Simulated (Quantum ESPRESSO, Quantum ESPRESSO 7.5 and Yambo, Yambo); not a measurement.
# BAs (F-43m): G0W0 with and without spin-orbit coupling

Is the spin-orbit change of the gap of BAs (F-43m) the same in DFT and in GW?

Method: PBE and many-body steps on it, plane waves, in Quantum ESPRESSO 7.5 and Yambo 5.3.0.

**The experiments to reproduce.**

- Gap 4.12 eV: direct gap from square of absorption coefficient, average of two samples; spectroscopic ellipsometry; 300 K; bulk crystal (CVT-grown opaque bulk crystals) (“Optical properties of cubic boron arsenide”, 2019, arxiv:1911.04914).

- Gap 1.82 eV: indirect optical gap from absorption edge; UV-visible absorption; 300 K; bulk crystal (single crystal grown by chemical vapor transport) (“Basic Physical Properties of Cubic Boron Arsenide”, 2019, arxiv:1911.11281).

- Gap 2.02 eV: indirect gap from square root of absorption coefficient, average of three samples; transmission and reflection spectroscopy; 300 K; bulk crystal (CVT-grown platelets about 10 um thick) (“Optical properties of cubic boron arsenide”, 2019, arxiv:1911.04914).

### 1. Starting point

The structure is cubic, space group F-43m (No. 216). The conventional cell has a = 4.777 Å, b = 4.777 Å, c = 4.777 Å, α = 90.00°, β = 90.00°, γ = 90.00°. B has 4 As at 2.07 Å nearest. Nearest to As lie 4 B at 2.07 Å. Farther neighbours are not listed.

The cell and positions come from the Crystallography Open Database and are kept as given unless a step says otherwise.

### 2. Empty states on the mesh, 4×4×4 mesh, 144 bands

This step: Quantum ESPRESSO 7.5; DFT, PBE, plane waves, norm-conserving pseudopotentials.

The sums over transitions need many empty states on a uniform mesh; this step solves for them.

Contents of pw.in:

```
&control
  calculation = 'nscf'
  prefix = 'x'
  outdir = 'o'
  pseudo_dir = 'pseudo'
/
&system
  ibrav = 0
  nat = 2
  ntyp = 2
  ecutwfc = 100.0
  nbnd = 144
  force_symmorphic = .true.
/
&electrons
  conv_thr = 1e-9
  electron_maxstep = 80
  diago_full_acc = .true.
  diago_thr_init = 5e-6
/
ATOMIC_SPECIES
  B 10.81 B.upf
  As 74.922 As.upf
CELL_PARAMETERS angstrom
  -0.0000000000 2.3885000000 2.3885000000
  2.3885000000 -0.0000000000 2.3885000000
  2.3885000000 2.3885000000 -0.0000000000
ATOMIC_POSITIONS crystal
  B 0.0000000000 0.0000000000 0.0000000000
  As 0.2500000000 0.2500000000 0.2500000000
K_POINTS automatic
  4 4 4 0 0 0
```

Launch:

```bash
OMP_NUM_THREADS=1 mpirun -n 4 pw.x -nk 4 -in pw.in > pw.out
```

What it wrote:

```text
Program PWSCF v.7.5 starts

     This program is part of the open-source Quantum ESPRESSO suite
     for quantum simulation of materials; please cite
         "P. Giannozzi et al., J. Phys.:Condens. Matter 21 395502 (2009);
         "P. Giannozzi et al., J. Phys.:Condens. Matter 29 465901 (2017);
         "P. Giannozzi et al., J. Chem. Phys. 152 154105 (2020);
     in publications or presentations arising from this work. More details at

     Atomic positions and unit cell read from directory:
     o/x.save/

     Message from routine setup:
[...]
-173.2770-116.6590-116.6589-116.6589 -23.6885 -23.6862 -23.6862 -23.6691
[...]
[... 6 further rows ...]
   150.4940 150.4940 150.8230 152.0022 153.1434 155.2490 155.2490 156.3684
   156.3684 157.4120 158.8149 158.8149 162.3257 162.6863 162.6863 163.9347

          k = 0.3536 0.0000 0.0000 (  3122 PWs)   bands (ev):

     [... further k-points ...]

     highest occupied, lowest unoccupied level (ev):    12.1652   13.6158

     XML data file, pseudopotentials, collected wavefunctions

=------------------------------------------------------------------------------=
   JOB DONE.
=------------------------------------------------------------------------------=
```

Wall time 8.8 s (4 MPI ranks of Arm Neoverse V1, shared host); peak memory 0.35 GiB.

This step gave:

- gap: 1.451 eV
- k of the valence top: 0, 0, 0
- k of the conduction bottom: 0, -0.5, -0.5
- least direct gap: 3.289 eV
- k points computed: 8
- lowest point of the top converged band, above the valence top: 143.7902 eV

On this mesh the gap is 1.451 eV.

The density comes from a self-consistent run that is not shown.

### 3. Conversion and set-up

This step: Yambo 5.3.0; conversion and set-up on PBE, plane waves, norm-conserving pseudopotentials.

The states are converted to the many-body program's format and the q mesh is built.

Launch:

```bash
(cd o/x.save; p2y > p2y.log; mv SAVE ../..); yambo > setup.log
```

What it wrote:

```text
 Yambo, version 5.3.0

 [02] CORE Variables Setup
 =========================

  [02.01] Unit cells
  ==================

  Cell kind             :  FCC
  Atoms in the cell     :  B  As
  number of B  atoms    :  1
  number of As atoms    :  1

  List of atomic masses
  Mass of B     :  10.81000
  Mass of As    :  74.92200

  List of atomic coordinates    : [cc]
  B1       :  0.000000  0.000000  0.000000  order 1
  As1       :  2.256805  2.256805  2.256805  order 2

  Alat factors          :  4.513611  4.513611  4.513611 [a.u.]
  Direct lattice volume :  183.9087 [a.u.]
[...]
==========================================

 IBZ Q-points                                      :   8
 BZ  Q-points                                      :   64

 K/Q-points units:
 rlu = crystal or reduced units; cc = cartesian coordinates; iku = interal k-units

 Q [1]          [rlu]:  0.000000  0.000000  0.000000
 Q [2]          [rlu]:  0.31652E-17  0.31652E-17  0.25000
 Q [3]          [rlu]: -0.63303E-17 -0.63303E-17 -0.50000
[...]
Q [7]          [rlu]:  0.36976E-16 -0.50000     -0.50000
 Q [8]          [rlu]:  0.250000 -0.500000 -0.250000

  [03.01] X indexes
  =================

   [03.01.01] Sigma indexes
   ========================

 [06] Game Over & Game summary
```

### 4. Scalar-relativistic

G0W0 replaces the xc potential by the self-energy, built once from these orbitals. Only a window of levels is corrected, while the sums run over the empty bands that the input names.

This step: G0W0 on PBE, plane waves, norm-conserving pseudopotentials.

Contents of gw1.in:

```
HF_and_locXC
gw0
dyson
ppa
em1d
rim_cut
RandQpts= 1000000
RandGvec= 1 RL
EXXRLvcs= 100 Ry
VXCRLvcs= 400 Ry
Chimod= "HARTREE"
% BndsRnXp
 1 | 144 |
%
NGsBlkXp= 17 Ry
% LongDrXp
 1 | 1 | 1 |
%
% GbndRnge
 1 | 144 |
%
DysSolver= "n"
ExtendOut
PPAPntXp= 27.21138 eV
% QPkrange
 1 | 1 | 12 | 15 |
 7 | 7 | 12 | 15 |
%
```

Launch:

```bash
OMP_NUM_THREADS=1 mpirun -n 4 yambo -F gw1.in -J gw1 -C gw1 > gw1.log
```

What it wrote:

```text
 Yambo, version 5.3.0

 [02] CORE Variables Setup
 =========================

  [... cell, symmetries and grids as in the set-up ...]

  [02.05] Energies & Occupations
  ==============================

  [X] === General ===
  [X] Electronic Temperature                        :  0.000000  0.000000 [eV K]
  [X] Bosonic    Temperature                        :  0.000000  0.000000 [eV K]
  [X] Finite Temperature mode                       : no
  [X] El. density                                   :  0.95404E+24 [cm-3]
  [X] Fermi Level                                   :  12.16515 [eV]

  [X] === Gaps and Widths ===
  [X] Conduction Band Min                           :  1.450685 [eV]
  [X] Valence Band Max                              :  0.000000 [eV]
  [X] Filled Bands                                  :  13
  [X] Empty Bands                                   :   14  144
  [X] Direct Gap                                    :  3.288876 [eV]
  [X] Direct Gap localized at k                     :  1
  [X] Indirect Gap                                  :  1.450685 [eV]
  [X] Indirect Gap between kpts                     :   1   7
  [X] Last valence band width                       :  5.185469 [eV]
  [X] 1st conduction band width                     :  3.822368 [eV]

 [03] Transferred momenta grid and indexing
 ==========================================

 IBZ Q-points                                      :   8
 BZ  Q-points                                      :   64

 K/Q-points units:
 rlu = crystal or reduced units; cc = cartesian coordinates; iku = interal k-units

 Q [1]          [rlu]:  0.000000  0.000000  0.000000
 Q [2]          [rlu]:  0.31652E-17  0.31652E-17  0.25000
 Q [3]          [rlu]: -0.63303E-17 -0.63303E-17 -0.50000
 Q [4]          [rlu]: -0.18488E-16  0.25000      0.25000
 Q [5]          [rlu]: -0.34720E-18  0.25000      0.50000
 Q [6]          [rlu]: -0.63303E-17  0.25000     -0.25000
 Q [7]          [rlu]:  0.36976E-16 -0.50000     -0.50000
 Q [8]          [rlu]:  0.250000 -0.500000 -0.250000

 [04] Coloumb potential Random Integration (RIM)
 ===============================================

  [04.01] RIM initialization
  ==========================

  * Diagonal components only detected *

  8 x (sBL volume)        :  0.168596 [a.u.]
  sBZ random points       :  1000000
  Points outside the sBZ  :   7996195
  RL volume               :  1.348768 [a.u.]
  Integrated volume       :  1.349410 [a.u.]

  [04.02] RIM integrals
  =====================

  Gamma point sphere radius             :  0.100207 [a.u.]
  Points outside the sphere             :   799659
  [Int_sBZ(q=0) 1/q^2]*(Vol_sBZ)^(-1/3) =:  7.764404
                                 should be <:  7.795600

  Summary of Coulomb integrals for non-metallic bands |Q|[au] RIM/Bare

  Q [1] 0.100000E-4 0.995998 * Q [2] 0.301388 1.064955
  Q [4] 0.348013 1.063169 * Q [6] 0.492165 1.026119
  Q [5] 0.577115 1.019126 * Q [3] 0.602777 1.017184
  Q [7] 0.696026 1.014132 * Q [8] 0.778181 1.011034

 [05] Dipoles
 ============

  [05.01] Setup: observables and procedures
  =========================================

 [06] Dynamic Dielectric Matrix (PPA)
 ====================================

 [WR./gw1//ndb.pp]---------------------------------------------------------------
  Brillouin Zone Q/K grids (IBZ/BZ)                :    8   64    8   64
  RL vectors                                       :   3839 [WF]
  Coulomb cutoff potential                         : none
  Electronic Temperature                           :  0.000000 [K]
  Bosonic    Temperature                           :  0.000000 [K]
  PPA    diel. fun.  energies                      : Perdew, Burke & Ernzerhof(X)+Perdew, Burke & Ernzerhof(C)
  wavefunctions                                    : Perdew, Burke & Ernzerhof(X)+Perdew, Burke & Ernzerhof(C)
  Global Gauge                                     : length
  X matrix size                                    :  259
  X band range                                     :    1  144
  X e/h energy range                               : -1.000000 -1.000000 [eV]
  X Time ordering                                  : R
  X Hxc Kernel                                     : HARTREE
  X Drude frequency                                :  0.000000  0.000000
  X poles                                          :  100.0000 [o/o]
  RL vectors in the sum                            :   3839
  [r,Vnl] included                                 : yes
  Field direction                                  :  0.577350E-5  0.577350E-5  0.577350E-5
  BZ energy Double Grid                            : no
  BZ energy DbGd points                            : 0
  BZ Q point size factor                           : -1.000000
  X Optical Averaged directions                    : none

 [07] Local Exchange-Correlation + Non-Local Fock
 ================================================

 [VXC] Plane waves :  24933
 [EXS] Plane waves :  3143

 QP @ state[ 1 ] K range:  1  1
 QP @ state[ 1 ] b range:  12  15
 QP @ state[ 2 ] K range:   7   7
 QP @ state[ 2 ] b range:  12  15

 [xc] Functional : Perdew, Burke & Ernzerhof(X)+Perdew, Burke & Ernzerhof(C)
 [xc] LIBXC used to calculate xc functional
  PP Number of Atomic Species                      :  2
  NLCC RL compoments                               :  24933
  PP Number of Atomic Species                      :  2
  NLCC RL compoments                               :  24933

 [xc] E_xc :  -25.06070 [Ha]
      E_xc :  -50.12139 [Ry]

  Local XC kind (lXC) : Perdew, Burke & Ernzerhof(X)+Perdew, Burke & Ernzerhof(C)
  Non-Local XC kind (nlXC) : Hartree-Fock

  Corrections @ K [1] :  [eV]
 <12|nlXC|12> = -15.63438 -0.89100E-17 <12|lXC|12> = -14.20356 -0.47226E-16
 <13|nlXC|13> = -15.63439 -0.58100E-17 <13|lXC|13> = -14.20356 -0.18882E-15
 <14|nlXC|14> = -8.291882  0.38065E-17 <14|lXC|14> = -13.05304 -0.18881E-15
 <15|nlXC|15> = -8.292053  0.16400E-17 <15|lXC|15> = -13.05304 -0.82011E-21

  Corrections @ K [7] :  [eV]
 <12|nlXC|12> = -16.18415  0.17432E-16 <12|lXC|12> = -13.09065 -0.70806E-16
 <13|nlXC|13> = -16.18409  0.12733E-16 <13|lXC|13> = -13.09065 -0.70790E-16
 <14|nlXC|14> = -6.915559 -0.24453E-17 <14|lXC|14> = -11.15101 -0.23596E-16
 <15|nlXC|15> = -7.013744  0.77169E-17 <15|lXC|15> = -11.35416 -0.81963E-16

 [08] Dyson equation: Newton solver
 ==================================

  [08.01] G0W0 (W PPA)
  ====================

  [  GW  ] Bands range     :    1  144
  [GW/PPA] G damping       :  0.100000 [eV]

  QP @ state[ 1 ] K range:  1  1
  QP @ state[ 1 ] b range:  12  15
  QP @ state[ 2 ] K range:   7   7
  QP @ state[ 2 ] b range:  12  15

   Sc/G bands                                       :    1  144
   Sc/G damping                                     :  0.100000 ev
   Sc bands terminator                              : no
   Sx RL components                                 :  3143

   QP @ state[ 1 ] K range                          :  1  1
   QP @ state[ 1 ] b range                          :  12  15
   QP @ state[ 2 ] K range                          :   7   7
   QP @ state[ 2 ] b range                          :  12  15
   GF energies kind                                 : Perdew, Burke & Ernzerhof(X)+Perdew, Burke & Ernzerhof(C)
   GF WF`s kind                                     : Perdew, Burke & Ernzerhof(X)+Perdew, Burke & Ernzerhof(C)
   Xs energies kind                                 : Perdew, Burke & Ernzerhof(X)+Perdew, Burke & Ernzerhof(C)
   Xs WF`s kind                                     : Perdew, Burke & Ernzerhof(X)+Perdew, Burke & Ernzerhof(C)

 [11] Game Over & Game summary
```

Numbers from this step:

```
G0W0 gap on the points computed              : 1.988 eV
starting gap on the mesh                     : 1.451 eV
k of the valence top                         : 0, 0, 0
k of the conduction bottom                   : 0, -0.5, -0.5
least direct G0W0 gap on the computed points : 4.134 eV
Z at the valence top                         : 0.8054
Z at the conduction bottom                   : 0.8156
```

The gap on the mesh goes from 1.45 eV to 1.99 eV, a correction of +0.54 eV.

### 5. Empty states on the mesh, 4×4×4 mesh, 288 bands

This step: Quantum ESPRESSO 7.5; DFT, PBE with spin-orbit coupling, plane waves, norm-conserving pseudopotentials.

pw.in: that of step 2 with these lines changed.

```diff
@@ -11,4 +11,6 @@
   ecutwfc = 100.0
-  nbnd = 144
+  nbnd = 288
   force_symmorphic = .true.
+  noncolin = .true.
+  lspinorb = .true.
 /
```

Launch:

```bash
OMP_NUM_THREADS=1 mpirun -n 4 pw.x -nk 4 -in pw.in > pw.out
```

What it wrote:

```text
[banner, memory and clock lines left out]
Program PWSCF v.7.5 starts

     Atomic positions and unit cell read from directory:
     o/x.save/

     Message from routine setup:
     using ibrav=0 with symmetry is DISCOURAGED, use correct ibrav instead

     G-vector sticks info

     bravais-lattice index     =            0
     lattice parameter (alat)  =       6.3832  a.u.
     unit-cell volume          =     183.9087 (a.u.)^3
     number of atoms/cell      =            2
     number of atomic types    =            2
     number of electrons       =        26.00
[...]
[... 24 further rows ...]
[...]
k =-0.3536-0.3536 0.3536 (  3100 PWs)   bands (ev):

  -173.2035-173.2035-119.9988-119.9988-114.9776-114.9776-114.9775-114.9775
[...]
[... 24 further rows ...]
   156.3791 156.3791 157.4135 157.4135 158.7848 158.7848 158.8501 158.8501
   162.3271 162.3272 162.6832 162.6832 162.6926 162.6926 163.9376 163.9376

          k = 0.3536 0.0000 0.0000 (  3122 PWs)   bands (ev):

     [... further k-points ...]

     highest occupied, lowest unoccupied level (ev):    12.2337   13.6186

     XML data file, pseudopotentials, collected wavefunctions
```

Wall time 48 s (4 MPI ranks); peak memory 0.83 GiB; 3.2 min of CPU time.

This step gave:

* gap: 1.385 eV
* k of the valence top: 0, 0, 0
* k of the conduction bottom: 0, -0.5, -0.5
* least direct gap: 3.083 eV
* k points computed: 8
* lowest point of the top converged band, above the valence top: 143.8116 eV

On this mesh the gap is 1.385 eV.

The density comes from a self-consistent run that is not shown, made with spin-orbit coupling and fully relativistic files.

### 6. Conversion and set-up

This step: Yambo 5.3.0; conversion and set-up on PBE with spin-orbit coupling, plane waves, norm-conserving pseudopotentials.

Launch:

```bash
(cd o/x.save; p2y > p2y.log; mv SAVE ../..); yambo > setup.log
```

What it wrote:

```text
 Yambo, version 5.3.0

 [02] CORE Variables Setup
 =========================

  [02.01] Unit cells
  ==================

  Cell kind             :  FCC
  Atoms in the cell     :  B  As
  number of B  atoms    :  1
  number of As atoms    :  1

  List of atomic masses
  Mass of B     :  10.81000
  Mass of As    :  74.92200

  List of atomic coordinates    : [cc]
  B1       :  0.000000  0.000000  0.000000  order 1
  As1       :  2.256805  2.256805  2.256805  order 2

  Alat factors          :  4.513611  4.513611  4.513611 [a.u.]
  Direct lattice volume :  183.9087 [a.u.]
[...]
==========================================

 IBZ Q-points                                      :   8
 BZ  Q-points                                      :   64

 K/Q-points units:
 rlu = crystal or reduced units; cc = cartesian coordinates; iku = interal k-units

 Q [1]          [rlu]:  0.000000  0.000000  0.000000
 Q [2]          [rlu]:  0.31652E-17  0.31652E-17  0.25000
 Q [3]          [rlu]: -0.63303E-17 -0.63303E-17 -0.50000
[...]
Q [7]          [rlu]:  0.36976E-16 -0.50000     -0.50000
 Q [8]          [rlu]:  0.250000 -0.500000 -0.250000

  [03.01] X indexes
  =================

   [03.01.01] Sigma indexes
   ========================

 [06] Game Over & Game summary
```

(Continued in part 2 of 2.)

[Paths, hosts, dates, memory and timing lines, banners, echoed tables and standing remarks are left out of the program output.]

[Logs are printed without paths, hosts, clocks, repeated set-up lines and the standing remarks that a program may print on its own settings, such as how far it seeks lower states.]

[Runs of the session that timed out or met a known fault of the program may be left out.]

[Hosts, paths, dates, database ids (printed as entryN), source tags and the programs' standing remarks are cut or masked in the printed files.]
